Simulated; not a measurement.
# Te2Mo (model structure) sheet: optical absorption, part 2 of 2

A sheet has no bulk dielectric constant, so the results for Te2Mo (model structure) are given per area. The cell was made here by substitution or stacking, whether or not such a phase is known.

DFT, PBE, plane-wave PAW, default files, scalar-relativistic, independent-particle optical response without local fields.

So far: Set-up; Relaxation.

## Step 3: Ground state and bands

First the ground state: is it a metal or has it a gap?

This step: DFT, PBE, plane-wave PAW, default files, scalar-relativistic, ground state.

The cell differs from the one that the last finished run ended in (c 30.855 → 18.610 Å).

Input file input.yaml:

```yaml
crystal:
  lattice:
    - [3.5554659682, -2.9e-09, 0.0]
    - [-1.7777329816, 3.0791238522, 0.0]
    - [0.0, 0.0, 18.61]
  atoms:
    - { symbol: Te, position: [0.0, 0.0, 0.5971223416] }
    - { symbol: Te, position: [0.0, 0.0, 0.4028776584] }
    - { symbol: Mo, position: [0.6666666667, 0.3333333333, 0.5] }
kpoints:
  mp_grid: { grid: [9, 9, 1] }
  band_path:
    path:
      - [0.0, 0.0, 0.0]
      - [0.5, 0.0, 0.0]
      - [0.33333333, 0.33333333, 0.0]
      - [0.0, 0.0, 0.0]
    npoints: 20
scf:
  occupations: { method: fermi_dirac, width: 0.05 }
  n_extra_bands: 7
hamiltonian:
  xc: pbe
  pseudopotentials: { kind: paw }
output:
  forces: true
  stress: true
  populations: true
  write_bands: true
  write_density: true
  write_potential: true
  elf: true
  volumetric_format: npy
```

Launch:

```bash
dft run input.yaml --threads 4 --pin off --max-ram 8192MiB --backend cpu --events-out ev --progress --plain --runs-dir out
```

Numbers of over 12 decimals in the logs are rounded to 6 here.

The log of the run:

```text
[...]
Crystal: 3 atoms, lattice volume = 203.737 Å³
Basis set: ecut = 420 eV, 3945 PW (Γ), exchange–correlation on 48×48×250 points (8 copies of the dense FFT grid, shifted against one another)
Bands: 30, of which v1, the nominal top of the filled ones, is band 23 counted from 1 (22 counted from 0)
Symmetry: 12 space group operations
[...]
k-points: 12 of 81 (time reversal used)
[...]
SCF iter   1: F=—  HF=-18916.721973 eV  |F-HF|=—  |Δ(HF+E_count)|=         —  Δρ=2.91e-3  dr2=6.18e-3  ethr=1.77e-3  ⟨swp⟩=9.4  Hψ=1839  notcnv=0
[...]
SCF iter   7: F=-18916.729456 eV  HF=-18916.729456 eV  |F-HF|=8.36e-9  |Δ(HF+E_count)|=   7.63e-7  Δρ=4.54e-6  dr2=6.67e-8  ethr=2.17e-10  ⟨swp⟩=18.1  Hψ=2942  notcnv=0
SCF 1 converged in 7 iterations: F = -18916.729456 eV  dr2 = 6.67e-8
[...]
NSCF: frozen V_eff on 61 k-points
WARN: The output density's exchange-correlation potential varies sharply where the density is thin. Do not read a vacuum level from v_tot or v_xc, or from such a field of the output density. On a cell that repeats whose density bears no net charge and no dipole along the vacuum's axis use v_es (v_loc + v_h of the components); under efield.dipole_correction with no amplitude use v_es + v_field, which holds any externa [...]
SCF converged after 7 iterations
Free energy (F): -18916.729456 eV
[...]
Internal energy: -18916.729454 eV  (E = F + TS)
E sigma→0 (E₀):  -18916.729455 eV
Entropy (-TS):   -0.000001 eV (-0.000 meV/atom)
Fermi energy:    1.992009 eV
[...]
--- Forces (eV/Å), atoms counted from 1 ---
  atom   1  Te     0.00000000     0.00000000     0.00446026
  atom   2  Te     0.00000000     0.00000000    -0.00446026
  atom   3  Mo    -0.00000000    -0.00000000    -0.00000000
  max |Σ_I F_I| component: 6.94e-18 eV/Å
--- Stress (GPa, compression-positive) ---
       -0.004227       0.000000       0.000000
        0.000000      -0.004227      -0.000000
        0.000000      -0.000000       0.012486
  P = ⅓ Tr σ = 0.0013 GPa (0.013 kbar)
--- Band table (eV; the first three rows and the last of 12) ---
  k-point 0: bands = [... 19 lower, -0.1869, 0.5798, 0.5798, 1.0038, 4.4907, 4.4907, 4.7614, 4.7614, ... 3 higher]
  k-point 1: bands = [... 19 lower, -0.0516, 0.3658, 0.6919, 0.9805, 3.9019, 3.9326, 4.4215, 4.6270, ... 3 higher]
  k-point 2: bands = [... 19 lower, -0.0960, 0.3121, 0.4301, 0.7715, 3.0470, 3.5819, 3.7479, 4.8684, ... 3 higher]
  k-point 11: bands = [... 19 lower, -1.4593, -1.4529, -0.2691, 1.4523, 2.5287, 3.3340, 3.9493, 5.4546, ... 3 higher]
--- Löwdin populations: 3 sites ---
  site symbol       q [e]
     0     Te     15.8869
     1     Te     15.8869
     2     Mo     14.0323
  spilling = 0.004214 (of n_electrons = 46.000000)
```

Run time: 3.8 s. Hardware: 4 threads of Intel Xeon Platinum 8375C at 2.90GHz (Ice Lake), shared host; peak memory 0.65 GiB.

Read-outs, printed or worked out from the files:

* free energy: -18916.7295 eV
* Fermi energy: 1.992 eV
* gap by band count: 1.076 eV
* electrons: 46
* symmetry operations: 12
* gap on the path: 1.076 eV
* least direct gap on the path: 1.076 eV

There is a gap, 1.08 eV on the path, so no carriers' term is needed.

The electronic bands at the labelled points (eV, zero at the Fermi level; v1 is the highest filled band, c1 the lowest empty one):

```csv
point,v4,v3,v2,v1,c1,c2,c3,c4
Γ,-2.18,-1.41,-1.41,-0.99,2.50,2.50,2.77,2.77
halfway,-2.21,-1.68,-1.57,-1.31,0.96,1.59,1.67,2.93
M,-2.81,-2.16,-1.27,-0.86,0.85,1.19,2.72,3.09
halfway,-3.18,-2.62,-2.15,-0.73,0.82,1.45,1.89,3.09
K,-3.45,-3.44,-2.26,-0.54,0.54,1.34,1.96,3.46
halfway,-2.98,-2.01,-1.36,-1.11,0.77,1.27,1.42,2.87
Γ,-2.18,-1.41,-1.41,-0.99,2.50,2.50,2.77,2.77
```

Electrostatic potential energy in the ca plane at fractional y = 1.000, with atoms of Te within 0.2 Å of it. With pseudopotentials it is smooth inside the atoms' cores, unlike the true potential.

Ten even steps from '0' (-14 eV) to '9' (7 eV), each cell a mean:
```
99999999999999823992278507970699999999999999
99999999999999860110577630103899999999999999
99999999999999986446655665457899999999999999
99999999999999998887632478888999999999999999
99999999999999988777643577778999999999999999
99999999999999974114666652126899999999999999
99999999999999840550477612621799999999999999
99999999999999815993278508990699999999999999
```
Atoms in or near the plane, at fractional coordinates: Te at (0.60, 0.00), Te at (0.40, 0.00).

ELF in the ca plane at fractional y = 1.000, with atoms of Te within 0.2 Å of it. It is the smooth field of the valence electrons, not physical close to the nuclei.

Ten even steps from '0' (0.00) to '9' (0.86), each cell a mean:
```
00000000000268984003532542026997410000000000
00000000000136886445632465457975200000000000
00000000000002466666322256666531000000000000
00000000000000012232122123321000000000000000
00000000000000123444222234443210000000000000
00000000000014687656522366567752100000000000
00000000000148985324532553247986310000000000
00000000000369983003532441016997410000000000
```
Atoms in or near the plane, at fractional coordinates: Te at (0.60, 0.00), Te at (0.40, 0.00).

## Step 4: Spectrum

With the density converged, the vertical transitions are summed over the zone.

This step: DFT, PBE, plane-wave PAW, default files, scalar-relativistic, independent-particle optical response without local fields.

input.yaml, the sections that differ from step 3:

```yaml
kpoints:
  mp_grid: { grid: [9, 9, 1] }
scf:
  occupations: { method: fixed }
output:
  optics:
    e_range: [0, 12]
    de: 0.05
    sigma: 0.1
    nscf_kmesh: { grid: [15, 15, 1] }
    bands: { spectra_wanted_up_to: 12 }
# crystal, hamiltonian: as in step 3
```

The log of the run:

```text
[...]
Crystal: 3 atoms, lattice volume = 203.737 Å³
Basis set: ecut = 420 eV, 3945 PW (Γ)
Bands: 28, of which v1, the nominal top of the filled ones, is band 23 counted from 1 (22 counted from 0)
Symmetry: 12 space group operations
[...]
k-points: 12 of 81 (time reversal used)
[...]
SCF iter   1: F=—  HF=-18916.722036 eV  |F-HF|=—  |Δ(HF+E_count)|=         —  Δρ=2.91e-3  dr2=6.09e-3  ethr=1.77e-3  ⟨swp⟩=6.0  Hψ=1291  notcnv=0  defer=35
[...]
SCF iter  10: F=-18916.729527 eV  HF=-18916.729527 eV  |F-HF|=2.18e-11  |Δ(HF+E_count)|=  4.00e-11  Δρ=5.12e-8  dr2=6.35e-12  ethr=1.00e-12  ⟨swp⟩=12.9  Hψ=1465  notcnv=0
SCF 1 converged in 10 iterations: F = -18916.729527 eV  dr2 = 6.35e-12
[...]
output.optics: what the bands over the 58 summed would add to eps1, eps2 and the energy-loss function is held between a lower and an upper bound (9 Lanczos steps). eps1, eps2 and their loss function (loss_summed_bands) are given on every row as the summed bands alone make them. Along an axis, on a row where the two bounds hold the loss function to about 1 % of the greater of itself and 0.5 % of |1/eps|, its cell (loss_completed) is given, with the completed eps1 and eps2 that it is formed of (a cell that is left empty reads nan in the table and null in the record). The two bounds hold it so along every axis on all 241 rows up to 12.000 eV. [rest of the remark cut]
SCF converged after 10 iterations
Free energy (F): -18916.729527 eV
[...]
Internal energy: -18916.729527 eV  (E = F + TS)
E sigma→0 (E₀):  -18916.729527 eV
Fermi energy:    1.452555 eV
[...]
--- Band table (eV; the first three rows and the last of 12) ---
  k-point 0: bands = [... 19 lower, -0.1865, 0.5801, 0.5801, 1.0041, 4.4910, 4.4910, 4.7617, 4.7617, ... 1 higher]
  k-point 1: bands = [... 19 lower, -0.0513, 0.3662, 0.6922, 0.9808, 3.9022, 3.9329, 4.4219, 4.6274, ... 1 higher]
  k-point 2: bands = [... 19 lower, -0.0956, 0.3124, 0.4304, 0.7718, 3.0473, 3.5823, 3.7482, 4.8688, ... 1 higher]
  k-point 11: bands = [... 19 lower, -1.4590, -1.4525, -0.2688, 1.4526, 2.5291, 3.3343, 3.9496, 5.4550, ... 1 higher]
```

Elapsed: 18 s, on 4 threads; peak memory 1.2 GiB.

This step gave:

- static polarisability along x: 10.97 Å
- onset (0.5 % absorbance, or the direct gap if higher): 1.077 eV
- strongest absorbance peak: 4.893 eV
- peak absorbance: 24.60 %
- least direct gap on the mesh: 1.077 eV
- bands summed: 58
- spectra valid up to: 16.55 eV
- program's estimate of the k-sum error in Im epsilon: 0.12 %
- electrons in the f-sum: 24.30

The absorbance of the free sheet, E ∥ x or y has structure finer than the step of the table below, so its rows give means over 0.5 eV, whole bins alone (the curve runs from 0 to 12 eV). Peaks (eV: height): 1.75: 18.8, 2.95: 22.4, 3.55: 22.6, 4.90: 24.6, 6.85: 8.29, 7.85: 14.8, 8.45: 21.6.

Absorbance of the free sheet, E ∥ x or y against photon energy; means over each step:

photon energy (eV), absorbance of the free sheet, E ∥ x or y (%) and a bar:
```
      0.5        0.0 
      1.0        1.5 ##
      1.5        7.9 ###########
      2.0       11.5 ################
      2.5       13.3 ###################
      3.0       21.1 ##############################
      3.5       19.6 ############################
      4.0       14.9 #####################
      4.5       18.1 ##########################
      5.0       18.8 ###########################
      5.5        7.0 ##########
      6.0        6.6 #########
      6.5        6.2 #########
      7.0        6.1 #########
      7.5        8.9 #############
      8.0       13.5 ###################
      8.5       19.5 ############################
      9.0       15.2 ######################
      9.5       12.4 ##################
     10.0        9.8 ##############
     10.5        8.4 ############
     11.0        8.8 #############
     11.5        6.5 #########
```

The Im polarisability per area, E ∥ x or y has structure finer than the step of the table below, so its rows give means over 0.5 eV, whole bins alone (the curve runs from 0 to 12 eV). Peaks (eV: height): 1.75: 21.1, 2.80: 15.9, 3.55: 13.2, 4.90: 10.8, 8.40: 5.26.

The Im polarisability per area, E ∥ x or y by photon energy; means over each step:

photon energy (eV), Im polarisability per area, E ∥ x or y (Å) and a bar:
```
      0.5        0.0 
      1.0        2.1 ####
      1.5        9.0 ###################
      2.0       10.7 ######################
      2.5        9.8 ####################
      3.0       14.4 ##############################
      3.5       11.2 #######################
      4.0        7.0 ###############
      4.5        7.8 ################
      5.0        7.7 ################
      5.5        2.2 #####
      6.0        1.9 ####
      6.5        1.6 ###
      7.0        1.5 ###
      7.5        2.1 ####
      8.0        3.1 ######
      8.5        4.6 ##########
      9.0        3.2 #######
      9.5        2.4 #####
     10.0        1.7 ####
     10.5        1.4 ###
     11.0        1.4 ###
     11.5        1.0 ##
```

The Re polarisability per area, E ∥ x or y by photon energy:

```csv
photon energy (eV),"Re polarisability per area, E ∥ x or y (Å)"
0.00,11.0
0.25,11.1
0.50,11.6
0.75,12.7
1.00,16.1
1.25,14.6
1.50,16.6
1.75,11.2
2.00,5.68
2.25,7.45
2.50,9.93
2.75,8.33
3.00,1.67
3.25,-0.0118
3.50,1.17
3.75,-3.46
4.00,-2.19
4.25,0.138
4.50,-1.02
4.75,-0.827
5.00,-6.86
5.25,-6.04
5.50,-3.81
5.75,-2.35
6.00,-2.18
6.25,-1.75
6.50,-0.935
6.75,-0.658
7.00,-0.976
7.25,0.352
7.50,0.789
7.75,0.972
8.00,0.00711
8.25,1.18
8.50,-1.22
8.75,-1.81
9.00,-2.34
9.25,-1.97
9.50,-2.08
9.75,-2.14
10.00,-2.04
10.25,-1.88
10.50,-1.52
10.75,-1.47
11.00,-1.59
11.25,-1.70
11.50,-1.46
11.75,-1.19
12.00,-1.20
```

## Step 5: Static response with local fields

Perturbation theory gives the static response with local fields and the functional's kernel, and it needs no empty bands.

This step: DFT, PBE, plane-wave PAW, default files, scalar-relativistic, static field response by perturbation theory with local fields.

input.yaml, the sections that differ from step 4:

```yaml
crystal:
  lattice:
    - [3.5554659682, -2.9e-09, 0.0]
    - [-1.7777329816, 3.0791238522, 0.0]
    - [0.0, 0.0, 18.61]
  atoms:
    - { symbol: Te, position: [0.0, 0.0, 0.5971223416] }
    - { symbol: Te, position: [0.0, 0.0, 0.4028776584] }
    - { symbol: Mo, position: [0.6666666667, 0.3333333333, 0.5] }
  periodic: [true, true, false]
dielectric: {}
# kpoints, scf, hamiltonian: as in step 4
# output: removed
```

The log of the run:

```text
[...]
Warning: crystal.symmetry: narrowed to the stabiliser of the run's FFT grids — unitary ops 12 → 6. A dielectric: run reduces its k-points by its symmetry operations and, unless it solves one direction alone, fills in the field directions that it does not solve by them, which is exact only for operations that map its FFT grids onto themselves: under any other, a row that it fills in would bear another direction's share of the grids' error, or an atom's Born charges a like atom's. Excluded: 6 operations. The run can therefore solve more perturbations, solve them on more k-points, or both, and cost more. [rest of the remark cut]
[...]
Crystal: 3 atoms, lattice volume = 339.705 Å³
Basis set: ecut = 420 eV, 6541 PW (Γ), exchange–correlation on 48×48×432 points (8 copies of the dense FFT grid, shifted against one another)
Bands: 28, of which v1, the nominal top of the filled ones, is band 23 counted from 1 (22 counted from 0)
Symmetry: 12 space group operations
k-points: 25 of 81 (irreducible under 2 space group operations, time reversal used)
[...]
SCF iter   1: F=—  HF=-18916.721385 eV  |F-HF|=—  |Δ(HF+E_count)|=         —  Δρ=2.25e-3  dr2=6.07e-3  ethr=1.77e-3  ⟨swp⟩=8.1  Hψ=3558  notcnv=0  defer=72
[...]
SCF iter   9: F=-18916.729461 eV  HF=-18916.729461 eV  |F-HF|=7.89e-10  |Δ(HF+E_count)|=   3.48e-9  Δρ=1.06e-7  dr2=4.48e-11  ethr=1.00e-12  ⟨swp⟩=21.0  Hψ=4699  notcnv=0
SCF 1 converged in 9 iterations: F = -18916.729461 eV  dr2 = 4.48e-11
[...]
DFPT response loops at Γ: preconditioner auto → none (the input reference at scf.mixing.eps_inf says where Resta's filter doesn't serve); β = 0.50; Broyden in place of MSR1
── the response to a field inside a basis, on 12×12×1 k-points: an SCF that follows is theirs, and a resumed run solves both again ──
Bands: 24, of which v1, the nominal top of the filled ones, is band 23 counted from 1 (22 counted from 0)
k-points: 42
[...]
Eigensolver: Dense (42 Hₖ)
SCF iter   1: F=—  HF=-18916.716747 eV  |F-HF|=—  |Δ(HF+E_count)|=         —  Δρ=6.93e-5  dr2=3.66e-6  ethr=1.00e-1
[...]
SCF iter   5: F=-18916.716753 eV  HF=-18916.716753 eV  |F-HF|=5.86e-9  |Δ(HF+E_count)|=   3.36e-9  Δρ=1.28e-6  dr2=1.09e-8  ethr=3.65e-10
SCF 1 converged in 5 iterations: F = -18916.716753 eV  dr2 = 1.09e-8
[...]
SCF converged after 9 iterations
Free energy (F): -18916.729461 eV
[...]
Internal energy: -18916.729461 eV  (E = F + TS)
E sigma→0 (E₀):  -18916.729461 eV
Fermi energy:    -4.870329 eV
[...]
--- Band table (eV; the first three rows and the last of 25) ---
  k-point 0: bands = [... 19 lower, -6.5094, -5.7427, -5.7427, -5.3188, -1.8319 (-1.8319°), -1.8319 (-1.8319°), -1.5612, -1.5612, ... 1 higher]
  k-point 1: bands = [... 19 lower, -6.3742, -5.9567, -5.6306, -5.3421, -2.4207, -2.3899, -1.9010, -1.6955, ... 1 higher]
  k-point 2: bands = [... 19 lower, -6.4185, -6.0104, -5.8925, -5.5510, -3.2756, -2.7407, -2.5747, -1.4541, ... 1 higher]
  k-point 24: bands = [... 19 lower, -7.6329, -7.0569, -6.0633, -5.2756, -3.5151, -3.2020, -2.7885, -1.3711, ... 1 higher]
  ° read free of the cell's end (the report's vacuum.weakly_bound_levels)
--- Dielectric response (ions clamped): 3 representative field directions + reference, inside a basis on a mesh of 144 k-points (Σ response iterations 15) ---
  ε∞ (high-frequency dielectric tensor):
        5.231307     0.000000     0.000000
        0.000000     5.231307    -0.000000
        0.000000    -0.000000     1.202847
  α∞ (the layer's polarisability for a field applied outside it; Å, Gaussian; ε∞ is over the cell's 31.030 Å):
       10.448249     0.000000     0.000000
        0.000000    10.448249    -0.000000
        0.000000    -0.000000     0.500885
  Born effective charges Z* (e; rows j = field, columns β = displacement):
    site 0:
         1.59789    0.00000    0.00000
         0.00000    1.59789   -0.00000
         0.00000   -0.00000    0.07565
    site 1:
         1.59789    0.00000    0.00000
         0.00000    1.59789    0.00000
         0.00000   -0.00000    0.07565
    site 2:
        -3.19579   -0.00000   -0.00000
        -0.00000   -3.19579    0.00000
        -0.00000    0.00000   -0.15130
  Z* charge neutrality: 2.072e-3 e pre-enforcement
  solved inside a basis spanned on kpoints, on 12×12×1 k-points transformed towards the longest dipole: ε∞ is read to err by 1.8e-2, Z* by 1.8e-2 e (field_mesh: kpoints solves on kpoints); Z* is corrected for what the basis lacks
```

Elapsed: 43 s, on 4 threads; peak memory 1.6 GiB; 2.7 min of CPU time.

This step gave:

```
static polarisability along x : 10.45 Å
```

Polarisability per area with local fields (Å):

```
10.45  0.00  0.00
 0.00 10.45  0.00
 0.00  0.00  0.50
```

Diagonal elements. Born, by row:

```csv
atom,Z*xx (e),Z*yy (e),Z*zz (e)
Te1,1.598,1.598,0.076
Te2,1.598,1.598,0.076
Mo3,-3.196,-3.196,-0.151
```

The principal values of the polarisability per area with local fields are 0.50, 10.45 and 10.45 Å.

## Step 6: What came out

```
gap on the path                                                   : 1.08 eV
least direct gap on the path                                      : 1.08 eV
static polarisability along x                                     : 11.0 Å
onset (0.5 % absorbance, or the direct gap if higher)             : 1.08 eV
strongest absorbance peak                                         : 4.89 eV
peak absorbance                                                   : 24.6 %
static polarisability along x (static response with local fields) : 10.4 Å
```

At this level (PBE, independent particles) the Te2Mo sheet has a static in-plane polarisability of 10.97 Å (10.45 Å with local fields) and absorbs 11.1 % of green light at normal incidence. The gap on the path is direct, 1.08 eV. Lines 0.1 eV wide carry a tail of absorption under the direct gap, past the threshold already at 0.99 eV. In the base run the highest peak of the absorbance is 24.6 % of normally incident light, at 4.89 eV (E ∥ x, up to 12 eV). With local fields and the functional's kernel the static response is 10.4 against 11.0 for independent particles (-5 %). In the base spectrum excitons and phonon-assisted transitions are missing, and so are local fields; PBE gaps are as a rule too small, which pulls the onset down and the polarisability up. In the base run ε includes the program's bounded estimate of what the bands above those summed add. Spin-orbit coupling is left out although heavy atoms are present. In the base run the cell is 18.6 Å high, and the in-plane polarisability is (ε − 1) times that height over 4π; a run in another cell uses its own height.

[Logs are printed without paths, hosts, clocks, repeated set-up lines and the standing remarks that a program may print on its own settings, such as how far it seeks lower states.]

[Hosts, paths, dates, database ids (printed as entryN), source tags and the programs' standing remarks are cut or masked in the printed files.]
